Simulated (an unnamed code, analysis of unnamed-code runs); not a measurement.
**Migration in MgIn2S4 (Fd-3m): V_S hop (3.6 Å), charge 0**

Aim: the barrier of one jump in MgIn2S4 (Fd-3m) at charge 0: V_S hop (3.6 Å). The model is a cell of 56 host atoms with 1 S taken out; S is the atom that moves.

Main program and level: unnamed code; plane-wave PAW DFT, PBEsol; nudged elastic band between two relaxed defect structures.

### Step 1. The structure

The cell holds 55 atoms: 8 Mg, 16 In and 31 S. Its edges and angles: a = 10.758 Å, b = 10.758 Å, c = 10.758 Å, α = 90.0°, β = 90.0°, γ = 90.0°. It derives from MgIn2S4 (space group Fd-3m). Nearest the centre at fractional (0.750, 0.750, 0.368): S32 at 1.79 Å, In20 at 1.90 Å, In24 at 1.90 Å, S36 at 3.10 Å, S48 at 3.10 Å, In12 at 3.23 Å, In16 at 3.23 Å, S28 at 3.36 Å.

The cell's shortest repeat is 10.8 Å.

### Step 2. Relaxation of the start point, charge 0

The ends come first: from an unrelaxed start the top is counted from too high an energy, and the barrier comes out too low. Small random displacements break the symmetry of the ideal sites, so that the defect can distort if it gains by it.

q0.start/input.yaml

```yaml
crystal:
  lattice:
    - [10.75817517, 0.0, 0.0]
    - [0.0, 10.75817517, 0.0]
    - [0.0, 0.0, 10.75817517]
  atoms:
    - { symbol: Mg, position: [0.0, 0.0, 0.5] }
    - { symbol: Mg, position: [0.0, 0.5, 0.0] }
    - { symbol: Mg, position: [0.5, 0.0, 0.0] }
    - { symbol: Mg, position: [0.5, 0.5, 0.5] }
    - { symbol: Mg, position: [0.25, 0.25, 0.75] }
    - { symbol: Mg, position: [0.25, 0.75, 0.25] }
    - { symbol: Mg, position: [0.75, 0.25, 0.25] }
    - { symbol: Mg, position: [0.75, 0.75, 0.75] }
    - { symbol: In, position: [0.125, 0.125, 0.125] }
    - { symbol: In, position: [0.125, 0.625, 0.625] }
    - { symbol: In, position: [0.625, 0.125, 0.625] }
    - { symbol: In, position: [0.625, 0.625, 0.125] }
    - { symbol: In, position: [0.375, 0.375, 0.125] }
    - { symbol: In, position: [0.375, 0.875, 0.625] }
    - { symbol: In, position: [0.875, 0.375, 0.625] }
    - { symbol: In, position: [0.875, 0.875, 0.125] }
    - { symbol: In, position: [0.375, 0.125, 0.375] }
    - { symbol: In, position: [0.375, 0.625, 0.875] }
    - { symbol: In, position: [0.875, 0.125, 0.875] }
    - { symbol: In, position: [0.875, 0.625, 0.375] }
    - { symbol: In, position: [0.125, 0.375, 0.375] }
    - { symbol: In, position: [0.125, 0.875, 0.875] }
    - { symbol: In, position: [0.625, 0.375, 0.875] }
    - { symbol: In, position: [0.625, 0.875, 0.375] }
    - { symbol: S, position: [0.38230709, 0.11769291, 0.61769291] }
    - { symbol: S, position: [0.38230709, 0.61769291, 0.11769291] }
    - { symbol: S, position: [0.88230709, 0.11769291, 0.11769291] }
    - { symbol: S, position: [0.88230709, 0.61769291, 0.61769291] }
    - { symbol: S, position: [0.36769291, 0.36769291, 0.36769291] }
    - { symbol: S, position: [0.36769291, 0.86769291, 0.86769291] }
    - { symbol: S, position: [0.86769291, 0.36769291, 0.86769291] }
    - { symbol: S, position: [0.86769291, 0.86769291, 0.36769291] }
    - { symbol: S, position: [0.36769291, 0.13230709, 0.13230709] }
    - { symbol: S, position: [0.36769291, 0.63230709, 0.63230709] }
    - { symbol: S, position: [0.86769291, 0.13230709, 0.63230709] }
    - { symbol: S, position: [0.86769291, 0.63230709, 0.13230709] }
    - { symbol: S, position: [0.11769291, 0.11769291, 0.88230709] }
    - { symbol: S, position: [0.11769291, 0.61769291, 0.38230709] }
    - { symbol: S, position: [0.61769291, 0.11769291, 0.38230709] }
    - { symbol: S, position: [0.61769291, 0.61769291, 0.88230709] }
    - { symbol: S, position: [0.38230709, 0.38230709, 0.88230709] }
    - { symbol: S, position: [0.38230709, 0.88230709, 0.38230709] }
    - { symbol: S, position: [0.88230709, 0.38230709, 0.38230709] }
    - { symbol: S, position: [0.88230709, 0.88230709, 0.88230709] }
    - { symbol: S, position: [0.13230709, 0.36769291, 0.13230709] }
    - { symbol: S, position: [0.13230709, 0.86769291, 0.63230709] }
    - { symbol: S, position: [0.63230709, 0.36769291, 0.63230709] }
    - { symbol: S, position: [0.63230709, 0.86769291, 0.13230709] }
    - { symbol: S, position: [0.13230709, 0.13230709, 0.36769291] }
    - { symbol: S, position: [0.13230709, 0.63230709, 0.86769291] }
    - { symbol: S, position: [0.63230709, 0.13230709, 0.86769291] }
    - { symbol: S, position: [0.11769291, 0.38230709, 0.61769291] }
    - { symbol: S, position: [0.11769291, 0.88230709, 0.11769291] }
    - { symbol: S, position: [0.61769291, 0.38230709, 0.11769291] }
    - { symbol: S, position: [0.61769291, 0.88230709, 0.61769291] }
basis:
  ecutwfc: 420
  xc_grid: 2
hamiltonian:
  xc: pbesol
kpoints:
  mp_grid: { grid: [1, 1, 1], shift: [0.25, 0.25, 0.25] }
scf:
  occupations: { method: fixed }
  max_iter: 150
output:
  forces: true
relax:
  f_tol: 0.02
  max_steps: 70
  random_displacement: { amplitude: 0.03, seed: 6464 }
```

The run is started by

```sh
$ dft run input.yaml --threads 32 --pin off --max-ram 84787MiB --backend cuda --events-out ev --progress --plain --runs-dir out --max-vram 78GiB
```

Numbers of over 12 decimals in the logs are rounded to 6 here.

The log of the run:

```text
[... repeated set-up lines and file paths are left out, and long positions are rounded to six places ...]
The last accepted step is kept in <dir> (removed where the run ends without a failure and the disk answers)
Engine: dft, aarch64-unknown-linux-gnu
Pseudopotentials: kind: paw
Pseudopotential: Mg, paw, valence charge 10, recommended cutoff 420 eV (normal), Mg.paw
Pseudopotential: In, paw, valence charge 13, recommended cutoff 420 eV (normal), In.paw
Pseudopotential: S, paw, valence charge 6, recommended cutoff 420 eV (normal), S.paw
Functional definition: PBEsol
  exchange = pbesol_x
  correlation = pbesol_c
[...]
Crystal: 55 atoms, lattice volume = 1245.133 Å³
Basis set: ecut = 420 eV, 24303 PW (Γ), exchange–correlation on 144×144×144 points (8 copies of the dense FFT grid, shifted against one another)
Bands: 292, of which v1, the nominal top of the filled ones, is band 237 counted from 1 (236 counted from 0)
Symmetry: 1 space group operations
k-points: 1
Non-local potential: Mg, projectors of the file, l = 0: 3, l = 1: 2, l = 2: 1
Non-local potential: In, projectors of the file, l = 0: 2, l = 1: 2, l = 2: 2, l = 3: 2
Non-local potential: S, projectors of the file, l = 0: 2, l = 1: 2, l = 2: 2
PAW form: soft (Blöchl's): semilocal exchange-correlation on the pseudo side does not see the compensation charge
PAW frozen core: Mg, regenerated for the run's functional, and the local potential with it (the file was generated under x = pbe(κ = 0.804, μ = 0.219515), c = pbe(β = 0.066725))
PAW frozen core: In, regenerated for the run's functional, and the local potential with it (the file was generated under x = pbe(κ = 0.804, μ = 0.219515), c = pbe(β = 0.066725))
PAW frozen core: S, regenerated for the run's functional, and the local potential with it (the file was generated under x = pbe(κ = 0.804, μ = 0.219515), c = pbe(β = 0.066725))
PAW one-centre angular grid: Mg, 110 points (default); XC on 64 Gauss nodes
PAW one-centre angular grid: In, 590 points (default); XC on 64 Gauss nodes
PAW one-centre angular grid: S, 110 points (default); XC on 64 Gauss nodes
Initial density: superposition of atomic densities (neutral atoms: chi_scale 0, normalization atom), corrected by the library's trained network
Initial wavefunctions: pseudopotential atomic-orbital guess
[...]
Functional: x = pbesol(κ = 0.804, μ = 0.123457), c = pbesol(β = 0.046)
SCF iter   1: F=—  HF=-131178.890908 eV  |F-HF|=—  |Δ(HF+E_count)|=         —  Δρ=5.57e-3  dr2=1.11e0  ethr=1.77e-3  ⟨swp⟩=5.0  Hψ=836  notcnv=0  defer=51
preconditioner: auto → Resta (q_TF=auto, 2.323 Å⁻¹)  ε∞=3.8  [insulator: Δε(μ)=0.864 eV  Ē_g=12.833 eV  n_scr=250 (ndim 8)  ℏωp=21.3 eV  f_vac=0.028  ε∞_Penn≈3.8]
SCF iter   2: F=—  HF=-131178.642521 eV  |F-HF|=—  |Δ(HF+E_count)|=   2.48e-1  Δρ=2.30e-3  dr2=1.47e-1  ethr=2.35e-4  ⟨swp⟩=4.0  Hψ=436  notcnv=0  defer=53
[...]
SCF iter   7: F=-131178.603066 eV  HF=-131178.603067 eV  |F-HF|=6.95e-7  |Δ(HF+E_count)|=   5.91e-6  Δρ=7.19e-6  dr2=1.77e-6  ethr=2.11e-9  ⟨swp⟩=4.0  Hψ=771  notcnv=0
SCF 1 converged in 7 iterations: F = -131178.603066 eV  dr2 = 1.77e-6
  greatest PAW one-centre occupation: 1.000 electrons in one spin orbital (limit 2), on the Mg atom at site 6 (counted from 0), in its partial waves of l = 0
relax step   1: F+E_penalty+E_count = -131178.60306595 eV  Δ(F+E_penalty+E_count) = +0.000e0 eV  max|allowed force component| = 3.495e-1 eV/Å  Δτ_max = 0.0000 Å  (7 SCF iters, dr2 threshold 1.00e-5 eV, accepted)
[... the SCF cycles and remarks between the steps are left out from here to the last step ...]
relax step   2: F+E_penalty+E_count = -131178.83288693 eV  Δ(F+E_penalty+E_count) = -2.298e-1 eV  max|allowed force component| = 2.534e-1 eV/Å  Δτ_max = 0.1614 Å  (7 SCF iters, dr2 threshold 7.63e-6 eV, accepted)
relax step   3: F+E_penalty+E_count = -131178.91762558 eV  Δ(F+E_penalty+E_count) = -8.474e-2 eV  max|allowed force component| = 1.134e-1 eV/Å  Δτ_max = 0.0481 Å  (6 SCF iters, dr2 threshold 4.01e-6 eV, accepted)
relax step   5: F+E_penalty+E_count = -131178.93752876 eV  Δ(F+E_penalty+E_count) = -5.052e-3 eV  max|allowed force component| = 7.386e-2 eV/Å  Δτ_max = 0.0275 Å  (6 SCF iters, dr2 threshold 8.01e-7 eV, accepted)
relax step   7: F+E_penalty+E_count = -131178.97055864 eV  Δ(F+E_penalty+E_count) = -2.922e-2 eV  max|allowed force component| = 2.670e-1 eV/Å  Δτ_max = 0.1992 Å  (6 SCF iters, dr2 threshold 1.29e-5 eV, accepted)
relax step   9: F+E_penalty+E_count = -131179.01534398 eV  Δ(F+E_penalty+E_count) = -4.479e-2 eV  max|allowed force component| = 1.817e-1 eV/Å  Δτ_max = 0.0968 Å  (8 SCF iters, accepted)
relax step  11: F+E_penalty+E_count = -131179.08482683 eV  Δ(F+E_penalty+E_count) = -2.534e-2 eV  max|allowed force component| = 1.765e-1 eV/Å  Δτ_max = 0.1460 Å  (7 SCF iters, dr2 threshold 1.15e-6 eV, accepted)
relax step  13: F+E_penalty+E_count = -131179.18098548 eV  Δ(F+E_penalty+E_count) = -7.077e-2 eV  max|allowed force component| = 1.589e-1 eV/Å  Δτ_max = 0.1953 Å  (5 SCF iters, dr2 threshold 2.55e-5 eV, accepted)
relax step  15: F+E_penalty+E_count = -131179.26448588 eV  Δ(F+E_penalty+E_count) = -4.735e-3 eV  max|allowed force component| = 3.271e-1 eV/Å  Δτ_max = 0.2000 Å  (5 SCF iters, dr2 threshold 8.25e-5 eV, accepted)
relax step  17: F+E_penalty+E_count = -131179.30088170 eV  Δ(F+E_penalty+E_count) = -5.298e-3 eV  max|allowed force component| = 5.886e-2 eV/Å  Δτ_max = 0.0833 Å  (5 SCF iters, dr2 threshold 1.47e-5 eV, accepted)
relax step  19: F+E_penalty+E_count = -131179.30468901 eV  Δ(F+E_penalty+E_count) = -6.836e-4 eV  max|allowed force component| = 2.430e-2 eV/Å  Δτ_max = 0.0302 Å  (7 SCF iters, accepted)
[...]
relax step  21: F+E_penalty+E_count = -131179.30513527 eV  Δ(F+E_penalty+E_count) = -4.463e-4 eV  max|allowed force component| = 9.233e-3 eV/Å  Δτ_max = 0.0064 Å  (6 SCF iters, accepted)
[...]
max |Σ_I F_I| component: 5.09e-5 eV/Å
--- Relaxed structure (21 steps of the walk, 19 accepted, 0 SCFs on fresh bases) ---
  F+E_penalty+E_count = -131179.30513527 eV   max|allowed force component| = 9.233e-3 eV/Å
  atoms:
    - { symbol: Mg, position: [-0.002215, -0.001184, 0.495854] }
    - { symbol: Mg, position: [-0.001816, 0.503622, 0.001612] }
    [... 1 atom left out ...]
    - { symbol: Mg, position: [0.508466, 0.502680, 0.497270] }
    [... 7 atoms left out ...]
    - { symbol: In, position: [0.633684, 0.628480, 0.096652] }
    [... 3 atoms left out ...]
    - { symbol: In, position: [0.884818, 0.864620, 0.135880] }
    [... 3 atoms left out ...]
    - { symbol: In, position: [0.770165, 0.603874, 0.395468] }
    [... 3 atoms left out ...]
    - { symbol: In, position: [0.632811, 0.900819, 0.372444] }
    [... 3 atoms left out ...]
    - { symbol: S, position: [0.880822, 0.614445, 0.617506] }
    [... 3 atoms left out ...]
    - { symbol: S, position: [0.862720, 0.855349, 0.374958] }
    [... 3 atoms left out ...]
    - { symbol: S, position: [0.863345, 0.625345, 0.144975] }
    [... 11 atoms left out ...]
    - { symbol: S, position: [0.635631, 0.864778, 0.134935] }
    [... 6 atoms left out ...]
    - { symbol: S, position: [0.620862, 0.882747, 0.614787] }
```

Elapsed: 9.2 s, on 1 × NVIDIA GB200 with 32 threads of Arm Neoverse V2, shared host; peak memory 1.2 GiB.

The steps of the relaxation:

```
step  energy less that of the first step (eV)  largest force component (eV/Å)
   1                                   0.0000                          0.3495
   3                                  -0.3146                          0.1134
   5                                  -0.3345                          0.0739
   7                                  -0.3675                          0.2670
   9                                  -0.4123                          0.1817
  11                                  -0.4818                          0.1765
  13                                  -0.5779                          0.1589
  15                                  -0.6614                          0.3271
  17                                  -0.6978                          0.0589
  19                                  -0.7016                          0.0243
  21                                  -0.7021                          0.0092
```

The atoms that moved most (Å, from the sites as typed, ahead of the random displacement, the mean shift of all atoms taken out):

| atom | dx | dy | dz | length |
| --- | --- | --- | --- | --- |
| In20 | -1.132 | -0.227 | 0.222 | 1.176 |
| In12 | 0.089 | 0.037 | -0.303 | 0.318 |
| In24 | 0.080 | 0.278 | -0.026 | 0.290 |
| In16 | 0.101 | -0.112 | 0.119 | 0.192 |
| In10 | -0.023 | 0.058 | -0.169 | 0.180 |
| S40 | -0.016 | -0.013 | -0.177 | 0.178 |
| In21 | -0.018 | 0.160 | -0.054 | 0.170 |
| S32 | -0.058 | -0.133 | 0.080 | 0.165 |

Neighbours of S32 at the end:

```csv
atom,distance (Å)
Mg1,2.487
In24,2.521
In16,2.585
In20,2.891
S36,3.499
S48,3.556
S55,3.676
S38,3.677
S28,3.683
```

Numbers from this step:

| Property | Result |
| --- | --- |
| free energy | -131179.3051 eV |
| r.m.s. move of the farther half of the atoms | 0.07160 Å |
| largest move from the ideal geometry of this structure, a common shift of the far atoms taken out | 1.194 Å |

The relaxation gained 0.702 eV and ended with a largest force component of 0.0092 eV/Å.

### Step 3. Relaxation of the end point, charge 0

The end point is relaxed in the same cell and settings, so that the two energies compare. Atoms more than 3.2 Å from the middle of the hop start where the first relaxation left them, the nearer ones on or close to their ideal places, with small random displacements.

q0.end/input.yaml

```yaml
crystal:
  lattice:
    - [10.75817517, 0.0, 0.0]
    - [0.0, 10.75817517, 0.0]
    - [0.0, 0.0, 10.75817517]
  atoms:
    - { symbol: Mg, position: [-0.00371313, -0.00133572, 0.49600613] }
    - { symbol: Mg, position: [-0.00331337, 0.50347017, 0.00176449] }
[... 1 atom line left out ...]
    - { symbol: Mg, position: [0.50696796, 0.50252847, 0.49742252] }
[... 3 atom lines left out ...]
    - { symbol: Mg, position: [0.75655235, 0.75264702, 0.74721498] }
[... 3 atom lines left out ...]
    - { symbol: In, position: [0.63218595, 0.62832817, 0.09680464] }
[... 3 atom lines left out ...]
    - { symbol: In, position: [0.88331992, 0.8644691, 0.13603181] }
[... 3 atom lines left out ...]
    - { symbol: In, position: [0.875, 0.625, 0.375] }
[... 3 atom lines left out ...]
    - { symbol: In, position: [0.625, 0.875, 0.375] }
[... 3 atom lines left out ...]
    - { symbol: S, position: [0.87932379, 0.61429401, 0.61765853] }
[... 3 atom lines left out ...]
    - { symbol: S, position: [0.632116, 0.632116, 0.367884] }
[... 3 atom lines left out ...]
    - { symbol: S, position: [0.86769291, 0.63230709, 0.13230709] }
[... 11 atom lines left out ...]
    - { symbol: S, position: [0.63230709, 0.86769291, 0.13230709] }
[... 6 atom lines left out ...]
    - { symbol: S, position: [0.61936377, 0.88259605, 0.61493875] }
basis:
  ecutwfc: 420
  xc_grid: 2
hamiltonian:
  xc: pbesol
kpoints:
  mp_grid: { grid: [1, 1, 1], shift: [0.25, 0.25, 0.25] }
scf:
  occupations: { method: fixed }
  max_iter: 150
output:
  forces: true
relax:
  f_tol: 0.02
  max_steps: 70
  random_displacement: { amplitude: 0.01, seed: 6464 }
```

The log of the run:

```text
[...]
Crystal: 55 atoms, lattice volume = 1245.133 Å³
Basis set: ecut = 420 eV, 24303 PW (Γ), exchange–correlation on 144×144×144 points (8 copies of the dense FFT grid, shifted against one another)
Bands: 292, of which v1, the nominal top of the filled ones, is band 237 counted from 1 (236 counted from 0)
Symmetry: 1 space group operations
k-points: 1
[...]
SCF iter   1: F=—  HF=-131178.584276 eV  |F-HF|=—  |Δ(HF+E_count)|=         —  Δρ=5.55e-3  dr2=1.04e0  ethr=1.77e-3  ⟨swp⟩=5.0  Hψ=830  notcnv=0  defer=51
[...]
SCF iter   2: F=—  HF=-131178.349297 eV  |F-HF|=—  |Δ(HF+E_count)|=   2.35e-1  Δρ=2.25e-3  dr2=1.26e-1  ethr=2.20e-4  ⟨swp⟩=4.0  Hψ=436  notcnv=0  defer=53
[...]
SCF iter   7: F=-131178.316420 eV  HF=-131178.316421 eV  |F-HF|=1.63e-6  |Δ(HF+E_count)|=   6.42e-6  Δρ=9.08e-6  dr2=2.97e-6  ethr=2.11e-9  ⟨swp⟩=4.0  Hψ=779  notcnv=0
SCF 1 converged in 7 iterations: F = -131178.316420 eV  dr2 = 2.97e-6
[...]
max |Σ_I F_I| component: 8.28e-5 eV/Å
--- Relaxed structure (13 steps of the walk, 13 accepted, 0 SCFs on fresh bases) ---
  F+E_penalty+E_count = -131179.30139848 eV   max|allowed force component| = 1.605e-2 eV/Å
  atoms:
    - { symbol: Mg, position: [-0.000125, -0.000938, 0.492874] }
    - { symbol: Mg, position: [-0.002531, 0.502053, 0.001910] }
    [... 1 atom left out ...]
    - { symbol: Mg, position: [0.504111, 0.503318, 0.499809] }
    [... 7 atoms left out ...]
    - { symbol: In, position: [0.636607, 0.635699, 0.114898] }
    [... 3 atoms left out ...]
    - { symbol: In, position: [0.896256, 0.895393, 0.229787] }
    [... 3 atoms left out ...]
    - { symbol: In, position: [0.873689, 0.599632, 0.366528] }
    [... 3 atoms left out ...]
    - { symbol: In, position: [0.600521, 0.872805, 0.366654] }
    [... 3 atoms left out ...]
    - { symbol: S, position: [0.882626, 0.617374, 0.606650] }
    [... 3 atoms left out ...]
    - { symbol: S, position: [0.636409, 0.635517, 0.363386] }
    [... 3 atoms left out ...]
    - { symbol: S, position: [0.875635, 0.644899, 0.136664] }
    [... 11 atoms left out ...]
    - { symbol: S, position: [0.645764, 0.874751, 0.136759] }
    [... 6 atoms left out ...]
    - { symbol: S, position: [0.618160, 0.881800, 0.606777] }
```

Elapsed: 6.2 s, on 1 × NVIDIA GB200 with 32 threads; peak memory 1.3 GiB.

The steps of the relaxation:

| step | energy less that of the first step (eV) | largest force component (eV/Å) |
| --- | --- | --- |
| 1 | 0.0000 | 0.9852 |
| 3 | -0.6289 | 0.2483 |
| 5 | -0.7440 | 0.2190 |
| 7 | -0.8579 | 0.3047 |
| 9 | -0.9412 | 0.3064 |
| 11 | -0.9730 | 0.0947 |
| 13 | -0.9850 | 0.0161 |

The atoms that moved most (Å, from the sites as typed, ahead of the random displacement):

```csv
atom,dx,dy,dz,length
In16,0.138,0.333,1.009,1.071
In20,-0.016,-0.273,-0.091,0.288
In24,-0.265,-0.024,-0.089,0.280
S42,-0.245,0.007,0.012,0.245
In12,0.046,0.079,0.195,0.216
S39,0.033,-0.187,-0.055,0.198
In21,0.073,-0.164,0.024,0.181
S48,0.143,0.076,0.048,0.169
```

Neighbours of S32 at the end:

```csv
atom,distance (Å)
Mg4,2.490
In20,2.582
In24,2.582
In12,2.673
S48,3.547
S36,3.547
S28,3.729
S55,3.730
S26,3.766
S54,3.766
```

Read from the output:

- free energy: -131179.3014 eV
- r.m.s. move of the farther half of the atoms: 0.06818 Å
- largest move from the ideal geometry of this structure, a common shift of the far atoms taken out: 1.193 Å

The relaxation gained 0.985 eV and ended with a largest force component of 0.016 eV/Å. The end lies 0.004 eV above the start.

[end of part 1 of 3]

[Logs are printed without paths, hosts, clocks, repeated set-up lines and the standing remarks that a program may print on its own settings, such as how far it seeks lower states.]

[Hosts, paths, dates, database ids (printed as entryN), source tags and the programs' standing remarks are cut or masked in the printed files.]
